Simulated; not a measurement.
# Charge state +1 of V_O (site 1) in ZrO2 (Pca2_1), part 2 of 2

How does the lattice of ZrO2 (Pca2_1) respond to V_O (site 1) at charge +1, and which states lie at the filling edge? The model is a cell of 96 host atoms with 1 O taken out.

Plane-wave PAW DFT, PBEsol; relaxation and single points of a defect supercell at fixed charge in a uniform background.

So far: Starting point; Geometry, PBEsol.

### 3. Single point on the relaxed structure

Level of this step: plane-wave PAW DFT, PBEsol; single point of a charged defect supercell on the structure relaxed with PBEsol; PAW set soft_1.

The relaxed structure is kept and the sampling changed to a 2×2×2 shifted mesh. This run also reports how far each state near the gap is spread, and the spin density at the nuclei.

The sampling is now a 2×2×2 shifted mesh.

The input, qp1_M1.point/input.yaml:

```yaml
crystal:
  checkpoint: "../qp1_M1.relax.run"
  host: checkpoint
total_charge: 1
basis:
  ecutwfc: 420
  xc_grid: 2
hamiltonian:
  xc: pbesol
  pseudopotentials: { kind: paw, paw: { folder: soft_1 }, xc_functional: pbe }
kpoints:
  mp_grid: { grid: [2, 2, 2], shift: [0.5, 0.5, 0.5] }
magnetization:
  spin_polarized: true
  initial_magnetization: 1
  spin_locking: { lock_magnetization: hard }
scf:
  occupations: { method: fermi_dirac, width: 0.01 }
  max_iter: 80
output:
  forces: true
  eigenvalues: true
  charged_corrections:
    epsilon: [5.41, 5.73, 5.43]
    static_epsilon: [22.67, 29.02, 27.41]
    defect_position: [0.548941, 0.534978, 0.554299]
  eigenstates: { localisation: true }
  populations: true
  efg: {}
checkpoint:
  read: "../qp1_M1.relax.run"
  write: "../qp1_M1.point.run"
  compress: false
  write_wavefunctions: false
  write_every: 100000
```

The run is started by

```
dft run input.yaml --threads 8 --pin off --max-ram 15073MiB --backend cpu --events-out ev --progress --plain --runs-dir out
```

Numbers of over 12 decimals in the logs are rounded to 6 here.

The log of the run:

```text
[...]
crystal.checkpoint: the structure is that of <dir>, a `relax` run, at its step 5: its result, under pbesol at a charge of 1 e; 95 atoms read, 0 with a starting moment; crystal.structure_sha256 for this input is
Zr: output.efg is read without spin–orbit coupling, which moves field gradients at and beside such atoms by some per cent and up to a factor of two; PAW files take it under magnetization.noncollinear and magnetization.spin_orbit
[...]
Crystal: 95 atoms, lattice volume = 1076.888 Å³
Basis set: ecut = 420 eV, 21045 PW (Γ), exchange–correlation on 144×160×144 points (8 copies of the dense FFT grid, shifted against one another)
Bands: 476, of which v1, the nominal top of the filled ones, is band 381 counted from 1 (380 counted from 0)
Symmetry: 1 space group operations
[...]
k-points: 4 of 8 (time reversal used)
[...]
Stability of the state it starts from, as read at its close in the collinear treatment: not read negative (Ritz values of 1 − χ₀K, real part plus size of imaginary part, from 1.1 to 1.5, by its mixing steps under no symmetry); [...]
Starting moments: Σ|m| = 1 μB on 95 of 95 sites; this step starts from the density that it was given
[...]
iter 1 solved again at ethr=4.36e-8 eV; its pass at ethr=3.10e-3 eV (dr2=3.32e-4 eV) is discarded
[...]
SCF iter   5: F=-167633.673137 eV  HF=-167633.673137 eV  |F-HF|=3.03e-8  |Δ(HF+E_count)|=   8.31e-8  Δρ=1.25e-6 (↑1.20e-6 ↓1.25e-6)  dr2=5.24e-8  dr2_m=3.05e-10  M=1.000 μB ∫|m|=1.031 μB  ethr=1.31e-11  ⟨swp⟩=5.0  Hψ=10467  notcnv=0
SCF 1 converged in 5 iterations: F = -167633.673137 eV  dr2 = 5.24e-8
[...]
SCF converged after 5 iterations
Magnetization: 1.0000 μB (381.0000 up, 380.0000 down)
Absolute magnetization: 1.0350 μB (∫|ρ↑−ρ↓|, with the PAW one-centre terms)
[...]
Per-site moments (μB) at R_I (Å): [(0.000561314, 0.836607), (0.00219124, 0.838357), (0.00017259, 0.839068), [... 92 left out ...]
Free energy (F): -167633.673137 eV
[...]
Internal energy: -167633.673137 eV  (E = F + TS)
E sigma→0 (E₀):  -167633.673137 eV
Fermi energy:    14.007530 (↑ 14.235076, ↓ 12.701061) eV
[...]
--- Forces (eV/Å), atoms counted from 1 ---
  atom   1  Zr     0.00447491     0.00736507     0.00400277
  atom   2  Zr    -0.00306998     0.00838059    -0.00201450
  [... 1 atom left out ...]
  atom   4  Zr    -0.00266983     0.00258966    -0.00500793
  [... 37 atoms left out ...]
  atom  42  O      0.00577622     0.00201617     0.00579960
  [... 5 atoms left out ...]
  atom  48  O     -0.00376519     0.00303209     0.00002725
  [... 12 atoms left out ...]
  atom  61  O     -0.00334020    -0.00862625     0.01473830
  [... 15 atoms left out ...]
  atom  77  Zr    -0.00737808     0.00325976    -0.00076900
  [... 1 atom left out ...]
  atom  79  Zr     0.01073494     0.00195135     0.00127986
  [... 5 atoms left out ...]
  atom  85  O     -0.00378274    -0.00403799    -0.00251005
  [... 4 atoms left out ...]
  atom  90  O      0.00378267     0.00444038     0.00467866
  atom  91  O      0.00119904    -0.00604026    -0.00180148
  atom  92  O     -0.00741697     0.00273652     0.00344798
  [... 3 atoms left out ...]
  max |Σ_I F_I| component: 7.97e-5 eV/Å
--- PAW observables at the nuclei: V_zz in 10²¹ V/m², potentials from the cell's mean, atoms counted from 1 ---
  [... 6 lines on atoms farther from the defect left out ...]
  atom   4  Zr V_zz =   +14.274145   η = 0.1328   by run symmetry: allowed
            electrostatic potential = -5926.451032 V   contact ρ = 507900.922824 e/Å³   contact ρ_s (e/Å³): all electrons +0.858716, valence +0.936819
  [... 74 lines on atoms farther from the defect left out ...]
  atom  42  O  V_zz =    -1.168911   η = 0.9712   by run symmetry: allowed
[...]
atom  48  O  V_zz =    +1.713624   η = 0.3091   by run symmetry: allowed
[...]
atom  61  O  V_zz =    -3.131265   η = 0.7922   by run symmetry: allowed
[...]
atom  77  Zr V_zz =    +8.999651   η = 0.3143   by run symmetry: allowed
[...]
atom  79  Zr V_zz =   +13.555005   η = 0.3678   by run symmetry: allowed
[...]
atom  85  O  V_zz =    -1.688679   η = 0.9359   by run symmetry: allowed
[...]
atom  90  O  V_zz =    -2.353188   η = 0.5215   by run symmetry: allowed
[...]
atom  91  O  V_zz =    -1.349225   η = 1.0000   by run symmetry: allowed
[...]
atom  92  O  V_zz =    +2.517758   η = 0.3321   by run symmetry: allowed
[...]
F Makov-Payne    = n/a  (the rows are of the electrons' constant alone; dft place-levels tells what screens the charge)
[...]
--- Band table (eV; the first three rows and the last of 8) ---
[...]
[... further k-points left out ...]
--- Löwdin populations: 95 sites ---
  site symbol       q [e]    m [muB]
     0     Zr     10.5639     0.0012
     1     Zr     10.5587     0.0054
  [... 1 atom left out ...]
     3     Zr     10.6730     0.2296
  [... 37 atoms left out ...]
    41      O      6.6633     0.0104
  [... 5 atoms left out ...]
    47      O      6.6594     0.0033
  [... 12 atoms left out ...]
    60      O      6.6573     0.0032
  [... 15 atoms left out ...]
    76     Zr     10.6591     0.1844
  [... 1 atom left out ...]
    78     Zr     10.6719     0.2647
  [... 5 atoms left out ...]
    84      O      6.6570     0.0145
  [... 4 atoms left out ...]
    89      O      6.6601     0.0043
    90      O      6.6675     0.0105
    91      O      6.6655     0.0012
  [... 3 atoms left out ...]
  spilling = 0.004211 (of n_electrons = 761.000000)
```

Wall time 3.9 min (8 threads of Arm Neoverse V1, shared host); peak memory 9.4 GiB; 30 min of CPU time.

In the SCF lines HF is the Harris–Foulkes energy and dr2 the Hartree energy of the density residual, in eV; the loop may stop once dr2 is under the threshold and the program's other checks hold. Hψ counts applications of the Hamiltonian.

Under PBEsol at a 2×2×2 shifted mesh the largest force component on this structure is 0.02 eV/Å.

From eigenstates.tsv, first k-point; energies on the run's zero. The participation number counts the atoms that a state is spread over, of 95; bands count from 0.

```csv
spin,band,energy (eV),occupation,participation,largest share on,share
down,374,10.732,1.00,20.2,O86,0.11
down,375,10.751,1.00,21.7,O61,0.09
down,376,10.799,1.00,29.8,O35,0.09
down,377,10.822,1.00,34.9,O69,0.06
down,378,10.897,1.00,30.8,O18,0.07
down,379,10.940,1.00,35.6,O70,0.05
down,380,14.457,0.00,13.4,Zr79,0.16
down,381,14.973,0.00,54.6,Zr29,0.05
down,382,15.008,0.00,49.2,Zr78,0.05
down,383,15.064,0.00,45.1,Zr79,0.08
down,384,15.083,0.00,49.3,Zr79,0.05
up,375,10.748,1.00,21.9,O61,0.10
up,376,10.794,1.00,28.6,O35,0.10
up,377,10.820,1.00,35.1,O69,0.06
up,378,10.894,1.00,30.2,O18,0.07
up,379,10.938,1.00,34.2,O70,0.06
up,380,13.554,1.00,10.2,Zr79,0.20
up,381,14.930,0.00,36.4,Zr79,0.08
up,382,14.974,0.00,52.9,Zr78,0.05
up,383,15.009,0.00,30.3,Zr79,0.14
up,384,15.064,0.00,49.3,Zr6,0.05
up,385,15.088,0.00,48.4,Zr7,0.05
```

Under PBEsol at the first k-point of a 2×2×2 shifted mesh, the highest filled state is spin up, spread over 10 of 95 atoms, and the lowest empty one, 0.90 eV above it, is spin down, spread over 13 of 95 atoms.

Löwdin populations of the atoms near the centre, and their excess over far atoms of the same element, which can also hold differences between inequivalent host sites (the log counts sites from 0):

```csv
atom,distance from the centre (Å),electrons,excess
Zr79,2.16,10.672,0.107
Zr4,2.26,10.673,0.108
Zr77,2.27,10.659,0.094
O91,2.37,6.667,0.010
O42,2.59,6.663,0.006
O90,2.66,6.660,0.003
O92,2.76,6.665,0.008
O85,2.76,6.657,0.000
```

The largest moments in the atoms' spheres: Zr79 0.06, Zr4 0.05, Zr77 0.04, O85 0.02, O91 0.02, O42 0.01 μB.

Isotropic hyperfine couplings from the contact spin densities (Fermi contact term with core polarisation, no dipolar part), the largest:

```csv
atom,isotope,distance from the centre (Å),contact spin density (e/Å³),A (MHz)
Zr79,91Zr,2.16,1.75,-108.4
Zr4,91Zr,2.26,0.859,-53.1
Zr77,91Zr,2.27,0.503,-31.1
O34,17O,4.22,0.123,-11.1
Zr49,91Zr,4.34,0.165,-10.2
O85,17O,2.76,0.0780,-7.0
O81,17O,4.26,0.0764,-6.9
O42,17O,2.59,0.0762,-6.8
O9,17O,4.24,0.0674,-6.1
O91,17O,2.37,0.0656,-5.9
```

From the caveats of place-levels on the PBEsol run of this state at a 2×2×2 shifted mesh, each cut to its opening words:

- charge +1 (1 μB): it parts from the run at its places by a charge that spreads by about 1.8 Å along one vector (1.8 Å or more is wide), by its potential at epsilon [5.41, 5.73, [...]
- charge +1 (1 μB): flagged: stability check not made

### 4. Summary of results

| Quantity | Value |
| --- | --- |
| charge | +1 |
| total moment | 1.00 μB, locked in the input |
| energy gained in the first finished relaxation of this state as set up | 2.64 eV, from the randomly displaced start |
| largest displacement from the ideal sites | 0.17 Å |
| atoms nearest to the centre | Zr 2.16, Zr 2.26, Zr 2.27, O 2.37, O 2.59, O 2.66 Å |
| correction by place-levels, image charge and alignment (PBEsol) | 0.00 eV |
| highest filled state at the first k-point | spin up, spread over 10 of 95 atoms |
| lowest empty state at the first k-point | 0.90 eV above it, spin down, spread over 13 of 95 atoms |
| largest contact hyperfine coupling | -108 MHz (91Zr, Zr79) |

What this shows: At charge +1 the cell relaxes by 2.64 eV from its start (a figure that depends in part on that start) in its first finished relaxation; after the last one (PBEsol) atoms stand up to 0.17 Å from the ideal sites; at the first k-point the highest filled state is spread over 10 of 95 atoms and the lowest empty one lies 0.90 eV above it. place-levels (PBEsol) holds charge +1 at 1 μB, and puts (+2/+1) at 2.63 eV and (+1/0) at 2.94 eV above the valence top, with a gap of 3.86 eV. The energy fell by 2.643 eV from the randomly displaced start; against the sites as typed, O91 ends farthest off, by 0.17 Å, once the mean shift is taken out. Against a neutral run at the same places, place-levels reads the difference in charge as wide (1.82 Å where it is widest against the cell, wide from 1.76 Å); the carrier so read can be that of either run. Limits: PBEsol makes the gap too small and tends to spread out bound carriers.

[Logs are printed without paths, hosts, clocks, repeated set-up lines and the standing remarks that a program may print on its own settings, such as how far it seeks lower states.]

[Hosts, paths, dates, database ids (printed as entryN), source tags and the programs' standing remarks are cut or masked in the printed files.]

[A defect's name tells the site on which it was built; relaxed atoms can leave that site.]

[For some hosts the program warned that the k-mesh of the response run may be too coarse for force constants and the static dielectric constant; such warnings are not shown here.]
